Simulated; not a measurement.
## CsH (Pm-3m): heat capacity C_V against temperature, fitted and tested on a withheld row

System: CsH (Pm-3m), 1 Cs and 1 H in the cell. Cell as run: a = 3.639, b = 3.639, c = 3.639 Å, angles 90.0, 90.0, 90.0°, 2 atoms. From the study “Lattice dynamics of CsH (Pm-3m)”.

Method: DFT LDA, scalar-relativistic, plane waves, PAW. Settings shared by all rows: cutoff 420 eV, 8×8×8 k-mesh, 4×4×4 q-mesh, fixed occupations. Without the field, the optical modes at Γ form one degenerate level at 416 cm⁻¹. With the macroscopic field of the longitudinal modes the top of the zone-centre spectrum lies at 709 cm⁻¹, against 416 cm⁻¹ without it. Spin-orbit coupling is left out, which can matter for the heavy elements here. These are harmonic frequencies at zero temperature: anharmonic shifts, linewidths and thermal expansion are left out.

Harmonic thermodynamic functions per atom, from the density of states. Interpolated from a 4×4×4 q mesh.

Computed values, one withheld:

```
temperature (K)  heat capacity C_V (J/mol-atom/K)
              0                              0.00
             50                              9.50
            100                             12.06
            200                             16.59
            300                             19.90
            400                             21.72
            500                             22.75
            600                                 ?
            700                             23.76
            800                             24.02
            900                             24.21
           1000                             24.34
```

**Question.** Choose a law, fit it, and give the withheld heat capacity C_V (temperature = 600 K).

**Law.** At high temperature the harmonic heat capacity approaches 3R as C_V = 3R (1 − Θ²/20T² + b/T⁴), a parabola in 1/T², with Θ the second-moment Debye temperature. Only rows above 0.85 × 3R are used. In symbols, C_V = c0 + c1 w + c2 w², w = 10⁴/T², with heat capacity C_V in J/mol-atom/K.

**Fit.** Least squares on 6 rows gives c0 = 24.9264, c1 = -59.9885 and c2 = 139.026.

```csv
temperature (K),w,computed,fit,computed − fit
400,0.0625,21.72,21.720,0.000
500,0.04,22.75,22.749,0.001
700,0.020408,23.76,23.760,0.000
800,0.015625,24.02,24.023,-0.003
900,0.012346,24.21,24.207,0.003
1000,0.01,24.34,24.340,0.000
```

The intercept, 24.93, stands against 3R = 24.94 J/(mol K). From the linear term, Θ = √(−20 × 10⁴ c1 / c0) = 694 K.

**Prediction.** At temperature = 600 K, w = 0.027778, so the law predicts 23.367 J/mol-atom/K. The computed value is 23.36 J/mol-atom/K, within one unit of its last digit of the prediction. The row lies between fitted rows, so this is an interpolation. The miss is of the size of the rounding of the printed values.

Cost of the run (DFPT phonons, LDA, CsH, 2 atoms, k-mesh 8×8×8, cutoff 420 eV, q-mesh 4×4×4): 61 s of wall time on 4 threads of Arm Neoverse V1, shared host.

[Logs are printed without paths, hosts, clocks, repeated set-up lines and the standing remarks that a program may print on its own settings, such as how far it seeks lower states.]

[Hosts, paths, dates, database ids (printed as entryN), source tags and the programs' standing remarks are cut or masked in the printed files.]
